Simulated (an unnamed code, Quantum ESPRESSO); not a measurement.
**CsI (Pm-3m): third-order response**

Which lines does CsI (Pm-3m) show in Raman and infrared spectra?

Method: DFT LDA, scalar-relativistic, plane waves, PseudoDojo norm-conserving pseudopotentials, in Quantum ESPRESSO 8.0 development, patched.

This is a report of a sequence of runs, with most program output left out.

### 1. The starting structure

The structure is cubic, space group Pm-3m (No. 221). The conventional cell has a = 4.567 Å, b = 4.567 Å, c = 4.567 Å, α = 90.00°, β = 90.00°, γ = 90.00°. Nearest to Cs lie 8 I at 3.95 Å. I has 8 Cs at 3.95 Å nearest. Farther neighbours and most contacts between anions are not listed.

Structure file:

```cif
data_structure
_symmetry_space_group_name_H-M 'Pm-3m'
_symmetry_Int_Tables_number 221
_cell_length_a 4.5667
_cell_length_b 4.5667
_cell_length_c 4.5667
_cell_angle_alpha 90.000
_cell_angle_beta 90.000
_cell_angle_gamma 90.000
_cell_volume 95.24
loop_
_atom_site_label
_atom_site_type_symbol
_atom_site_symmetry_multiplicity
_atom_site_Wyckoff_symbol
_atom_site_fract_x
_atom_site_fract_y
_atom_site_fract_z
_atom_site_occupancy
Cs1 Cs 1 a 0.00000 0.00000 0.00000 1
I1 I 1 b 0.50000 0.50000 0.50000 1
```

### 2. A probe with smearing

Before anything dear is run, a loose run with smearing shows whether this is a metal and how far the cell is from rest.

File probe.in:

```
 &control
    calculation='scf',
    prefix='x',
    outdir='./tmp',
    pseudo_dir='./pseudo',
    tprnfor=.true.,
    tstress=.true.,
    verbosity='high',
 /
 &system
    ibrav=1,
    celldm(1)=8.62981229,
    nat=2,
    ntyp=2,
    ecutwfc=70.0,
    occupations='smearing',
    smearing='gaussian',
    degauss=0.01,
 /
 &electrons
    conv_thr=1.0d-07,
    mixing_beta=0.7,
    electron_maxstep=100,
 /
ATOMIC_SPECIES
 Cs    132.9055  Cs.upf
 I     126.9045  I.upf
ATOMIC_POSITIONS crystal
 Cs     0.000000000   0.000000000   0.000000000
 I      0.500000000   0.500000000   0.500000000
K_POINTS automatic
 4 4 4 0 0 0
```

Run with:

```sh
$ OMP_NUM_THREADS=1 mpirun -n 2 pw.x -nk 2 -in probe.in > probe.out
```

Hardware: 2 MPI ranks of Intel Xeon Platinum 8488C (Sapphire Rapids), shared host.

Numbers from this step:

- volume per atom: 47.62 Å³
- pressure: -1.402 GPa
- gap on the k-mesh: 3.524 eV

A gap of 3.5 eV opens on this mesh, so the crystal is taken as an insulator; the start stands at -1.4 GPa.

### 3. Relaxing the cell and atoms

The relaxation runs at a cutoff a fifth above that of the response, since stress converges more slowly with the basis than frequencies do. Forces and stress are brought to rest with tight thresholds.

File relax.in:

```
 &control
    calculation='vc-relax',
    prefix='x',
    outdir='./tmp',
    pseudo_dir='./pseudo',
    tprnfor=.true.,
    tstress=.true.,
    forc_conv_thr=2.0d-05,
    etot_conv_thr=1.0d-07,
    nstep=40,
 /
 &system
    ibrav=1,
    celldm(1)=8.62981229,
    nat=2,
    ntyp=2,
    ecutwfc=84,
    occupations='fixed',
    nbnd=10,
 /
 &electrons
    conv_thr=1.0d-11,
    mixing_beta=0.7,
    electron_maxstep=100,
 /
 &ions
 /
 &cell
    press_conv_thr=0.2,
 /
ATOMIC_SPECIES
 Cs    132.9055  Cs.upf
 I     126.9045  I.upf
ATOMIC_POSITIONS crystal
 Cs     0.000000000   0.000000000   0.000000000
 I      0.500000000   0.500000000   0.500000000
K_POINTS automatic
 4 4 4 0 0 0
```

Run with:

```sh
$ OMP_NUM_THREADS=1 mpirun -n 2 pw.x -nk 2 -in relax.in > relax.out
```

Step by step:

```
step  energy less that of the first step (eV)  largest force (eV/Å)  pressure (GPa)  volume (Å³)
   1                                   0.0000                0.0000           -1.40        95.24
   2                                  -0.0058                0.0000           -1.33        94.56
   3                                  -0.0139                0.0000           -1.23        93.55
   4                                  -0.0246                0.0000           -1.06        92.04
   5                                  -0.0373                0.0000           -0.76        89.82
   6                                  -0.0477                0.0000           -0.23        86.55
   7                                  -0.0485                0.0000            0.03        85.19
   8                                  -0.0486                0.0000            0.00        85.33
   9                                  -0.0486                0.0000            0.00        85.33
  10                                  -0.0484                0.0000            0.00        85.33
```

```
conventional cell, symmetrised  before  after   change
                         a (Å)   4.567  4.403   -3.6 %
                         b (Å)   4.567  4.403   -3.6 %
                         c (Å)   4.567  4.403   -3.6 %
              volume (Å³/atom)   47.62  42.67  -10.4 %
```

The relaxed structure:

```xyz
2
Lattice="4.4026 0.0000 0.0000 0.0000 4.4026 0.0000 0.0000 0.0000 4.4026" Properties=species:S:1:pos:R:3 pbc="T T T"
Cs    0.0000    0.0000    0.0000
I     2.2013    2.2013    2.2013
```

The last row of the table of steps is pw.x's closing run on a basis chosen anew for the final cell, so its energy can jump.

Numbers from this step:

| Quantity | Value |
| --- | --- |
| volume per atom | 42.67 Å³ |
| pressure | -0.002 GPa |
| gap on the k-mesh | 3.802 eV |

The volume changes by -10.4 % from the cell with which this run began.

### 4. Ground state

The response is built on this ground state, so it is converged far tighter than an energy would need. With a gap, occupations are fixed, which also allows the response to an electric field.

File scf.in:

```
 &control
    calculation='scf',
    prefix='x',
    outdir='./tmp',
    pseudo_dir='./pseudo',
    tprnfor=.true.,
    tstress=.true.,
 /
 &system
    ibrav=1,
    celldm(1)=8.31961609,
    nat=2,
    ntyp=2,
    ecutwfc=70.0,
    occupations='fixed',
    nbnd=10,
 /
 &electrons
    conv_thr=1.0d-12,
    mixing_beta=0.7,
    electron_maxstep=100,
 /
ATOMIC_SPECIES
 Cs    132.9055  Cs.upf
 I     126.9045  I.upf
ATOMIC_POSITIONS crystal
 Cs     0.000000000   0.000000000   0.000000000
 I      0.500000000   0.500000000   0.500000000
K_POINTS automatic
 4 4 4 0 0 0
```

Run with:

```sh
$ OMP_NUM_THREADS=1 mpirun -n 2 pw.x -nk 2 -in scf.in > scf.out
```

Numbers from this step:

- pressure: -0.003000 GPa

The cell stands at -0.0030 GPa, close enough for phonons.

### 5. Zone-centre response

At q = 0 one unit cell holds all displacements; symmetry groups them into irreducible representations that are solved one by one. The response to a field gives ε∞ and the Born charges, which polar modes need. Third-order response adds the Raman tensors.

File ph.in:

```
phonons
 &inputph
    prefix='x',
    outdir='./tmp',
    fildyn='g.dyn',
    tr2_ph=1.0d-18,
    epsil=.true.,
    lraman=.true.,
    elop=.true.,
 /
0.000000000000 0.000000000000 0.000000000000
```

Run with:

```sh
$ OMP_NUM_THREADS=1 mpirun -n 2 ph.x -nk 2 -in ph.in > ph.out
```

Read from the output:

* miss of the charge sum rule: 0.06259 e
* largest acoustic frequency at the zone centre before the sum rule: 0.24 cm⁻¹
* highest optical zone-centre mode (no LO-TO term): 67.8 cm⁻¹
* lowest optical zone-centre mode: 67.8 cm⁻¹
* mean high-frequency dielectric constant: 3.803
* largest Born charge in size (third of the trace): 1.388 e

Born charge (rows field, columns displacement), before the sum rule (e), principal values of the symmetric part by kind of site:

```
atom  atoms with these values    low  middle   high   mean
 Cs1                        1   1.33    1.33   1.33   1.33
  I2                        1  -1.39   -1.39  -1.39  -1.39
```

In full for Cs1:

```
1.33 0.00 0.00
0.00 1.33 0.00
0.00 0.00 1.33
```

High-frequency dielectric tensor:

```
3.80 0.00 0.00
0.00 3.80 0.00
0.00 0.00 3.80
```

The acoustic modes at Γ come out as far as 0.2 cm⁻¹ from zero, where they should vanish, a small numerical error; the Born charges miss their sum rule by 0.063 e, too much: mesh or cutoff is short for the field response.

### 6. Modes with the sum rule

A rigid shift of the crystal must cost nothing, but grids and finite bases break this; the acoustic sum rule is imposed before the matrix is diagonalised again. With Born charges the intensities follow, and the static dielectric tensor.

File dynmat.in:

```
 &input
    fildyn='g.dyn',
    asr='simple',
    fileig='dynmat.eig',
    lperm=.true.,
 /
```

Run with:

```sh
$ dynmat.x -in dynmat.in > dynmat.out
```

Numbers from this step:

* mean static dielectric constant: 7.360

Unit eigenvectors of the mass-weighted matrix after the sum rule; no LO-TO term. The modes at Γ (shares of kinetic energy by element, %):

```
mode  frequency (cm⁻¹)  symmetry  Cs %  I %
   1               0.0  acoustic    51   49
   2               0.0  acoustic    51   49
   3               0.0  acoustic    51   49
   4              67.8       T1u    49   51
   5              67.8       T1u    49   51
   6              67.8       T1u    49   51
```

Displacements in mode 5 (67.8 cm⁻¹), the largest set to 1:
```
Cs1  0.00  0.00 -0.95
I2   0.00  0.00  1.00
```

Degenerate modes summed, no LO-TO term. Lines of the infrared spectrum (strongest = 100):

```
position (cm⁻¹)  lines merged  label  IR intensity, relative
             68             3    T1u                     100
```

Static dielectric tensor (ions relaxed, fixed cell):

```
7.36 0.00 0.00
0.00 7.36 0.00
0.00 0.00 7.36
```

The rule moves no optical mode by more than 0.1 cm⁻¹.

### 7. Sum rules set otherwise: a sum rule for molecules or wires on a crystal

This rule also removes rotations, which suits molecules and not a crystal; it is tried to see the harm.

File dynmat.in:

```
 &input
    fildyn='g.dyn',
    asr='zero-dim',
    fileig='dynmat.eig',
    lperm=.true.,
 /
```

Run with:

```sh
$ dynmat.x -in dynmat.in > dynmat.out
```

The program raised no error, yet the settings are not those of a careful run.

The fault: a sum rule for molecules or wires on a crystal; 2 optical modes are projected out to zero frequency, as if they were rotations, and the static dielectric tensor is spoilt.

For a crystal the rule has to be 'simple' or 'crystal'.

Zone-centre frequencies as printed; negative means imaginary. Modes:

```
mode  frequency (cm⁻¹)
   1                 0
   2                 0
   3                 0
   4                 0
   5                 0
   6              67.8
```

### 8. Modes along a direction of q (1 0 0)

A longitudinal polar mode sets up a macroscopic field that stiffens it; the term hangs on the direction from which q goes to zero.

File dynmat.in:

```
 &input
    fildyn='g.dyn',
    asr='simple',
    fileig='dynmat.eig',
    q(1)=1.0,
    q(2)=0.0,
    q(3)=0.0,
 /
```

Run with:

```sh
$ dynmat.x -in dynmat.in > dynmat.out
```

Read from the output:

* highest mode moved by the LO-TO term: 94.32 cm⁻¹

Zone-centre frequencies as printed; negative means imaginary. Modes:

```
mode  frequency (cm⁻¹)
   1                 0
   2                 0
   3                 0
   4              67.8
   5              67.8
   6             94.32
```

The field moves one mode, from 68 to 94 cm⁻¹; the others stay.

### 9. A second program

The same cell goes through another code at the same cutoff. The files are of one family, but the unnamed code's library holds files of its own making for some heavy elements, so those for I may differ. Its k mesh is centred on Γ.

This step: DFT LDA, scalar-relativistic, plane waves, norm-conserving pseudopotentials of its library (PseudoDojo's, some remade) (unnamed code).

File input.yaml:

```yaml
crystal:
  lattice:
    - [4.4025512409, 0.0, 0.0]
    - [0.0, 4.4025512409, 0.0]
    - [0.0, 0.0, 4.4025512409]
  atoms:
    - { symbol: Cs, position: [0.0, 0.0, 0.0] }
    - { symbol: I, position: [0.5, 0.5, 0.5] }
kpoints:
  mp_grid: { grid: [4, 4, 4] }
hamiltonian:
  xc: lda
  pseudopotentials: { kind: nc, accuracy: standard }
scf:
  occupations: { method: fixed }
output:
  eigenvalues: true
basis:
  ecutwfc: 952.399
phonons:
  method: dfpt
  dielectric: true
  rigid_motions: translations
  raman: true
```

Run with:

```sh
$ dft run input.yaml --threads 2 --pin off --max-ram 4096MiB --backend cpu --events-out ev --progress --plain --runs-dir out
```

The job ended after 2.6 min (2 threads; peak memory 1 GiB; 4.9 min of CPU time).

Read from the output:

* sum-rule residual before enforcement: 9.11e-5 eV/Å²
* miss of the charge sum rule: 2.93e-4 e
* estimated error of the dielectric tensor: 0.01007
* estimated error of the Born charges: 0.009734 e
* highest optical zone-centre mode (no LO-TO term): 67.7 cm⁻¹
* lowest optical zone-centre mode: 67.7 cm⁻¹
* mean high-frequency dielectric constant: 3.71
* largest Born charge in size (third of the trace): 1.317 e
* mean static dielectric constant: 7.073
* highest mode moved by the LO-TO term: 93.47 cm⁻¹

Transverse modes. Infrared lines, with heights relative to the strongest:

```
position (cm⁻¹)  label  IR intensity ((D/Å)²/amu), degenerate modes summed, relative
             68    T1u                                                           100
```

The log warns that the force constants on this k mesh are to be taken as unconverged.

### 10. Side by side: QE PseudoDojo and the unnamed code, library NC

Numbers from this step:

```yaml
root_mean_square_difference: 0.1 cm⁻¹
largest_difference: 0.1 cm⁻¹
```

Frequencies side by side, by row:

```
q (reciprocal lattice)  mode  QE PseudoDojo (cm⁻¹)  unnamed, library NC (cm⁻¹)
                 0 0 0     1                     0                          0
                 0 0 0     2                     0                          0
                 0 0 0     3                     0                          0
                 0 0 0     4                  67.8                       67.7
                 0 0 0     5                  67.8                       67.7
                 0 0 0     6                  67.8                       67.7
```

The two runs side by side. Further quantities:

```
                                                                               quantity  QE PseudoDojo  unnamed, library NC
                                                                                mean ε∞          3.803                3.71
largest Born charge in size (e; the first before, the second after the charge sum rule)          1.388               1.317
                                                       summed IR intensity ((D/Å)²/amu)          1.963                1.85
```

At the zone centre the largest difference (acoustic modes at Γ apart) is 0.1 % of the highest mode; the largest Born charge differs by 5.4 %.

### 11. Results

- space group after relaxation: Pm-3m
- volume per atom: 42.7 Å³
- gap on the k-mesh: 3.80 eV
- highest optical zone-centre mode (no LO-TO term): 67.8 cm⁻¹
- highest mode moved by the LO-TO term (probably not converged in the k mesh): 94.3 cm⁻¹
- mean high-frequency dielectric constant (probably not converged in the k mesh): 3.80
- largest Born charge in size (third of the trace) (probably not converged in the k mesh): 1.39 e
- mean static dielectric constant (probably not converged in the k mesh): 7.36
- imaginary optical modes at the zone centre (no q mesh in this session): none
- largest difference from the unnamed code, library NC: 0.1 cm⁻¹

**Reading.** No mode is Raman active in this structure; the strongest infrared line lies at 68 cm⁻¹. At the LDA level the optical modes of CsI (Pm-3m) at the zone centre (no LO-TO term) lie at 68 cm⁻¹. Along the directions run, the highest mode that the macroscopic field moves lies at 94 cm⁻¹. Lattice motion raises the mean dielectric constant from 3.803 to 7.360. The Born charges miss their sum rule by 0.063 e, a sign that the k mesh or the cutoff is short for the field response. ε∞, the Born charges and what follows from them are probably not converged in the k mesh. The Lyddane-Sachs-Teller relation holds: (ωLO/ωTO)² is 1.94 and ε₀/ε∞ is 1.94. QE PseudoDojo and the unnamed code, library NC agree to 0.10 cm⁻¹ (0.1 % of the highest mode compared) on all solved modes but the acoustic ones at Γ, without the LO-TO term. These are harmonic frequencies at zero temperature: anharmonic shifts and linewidths and thermal expansion are left out. Spin-orbit coupling is left out, which can matter for the heavy elements here. The unnamed code's log warns that force constants on this k mesh are to be taken as unconverged, an error that the frequencies of both programs share. The build is a development version in which the Raman tensors of release 7.5 are mended; dynmat.x leaves out the electro-optic term of LO lines.

[Host names and launcher messages were left out of these logs when they were recorded.]

[Logs are printed without paths, hosts, clocks, repeated set-up lines and the standing remarks that a program may print on its own settings, such as how far it seeks lower states.]

[Hosts, paths, dates, database ids (printed as entryN), source tags and the programs' standing remarks are cut or masked in the printed files.]
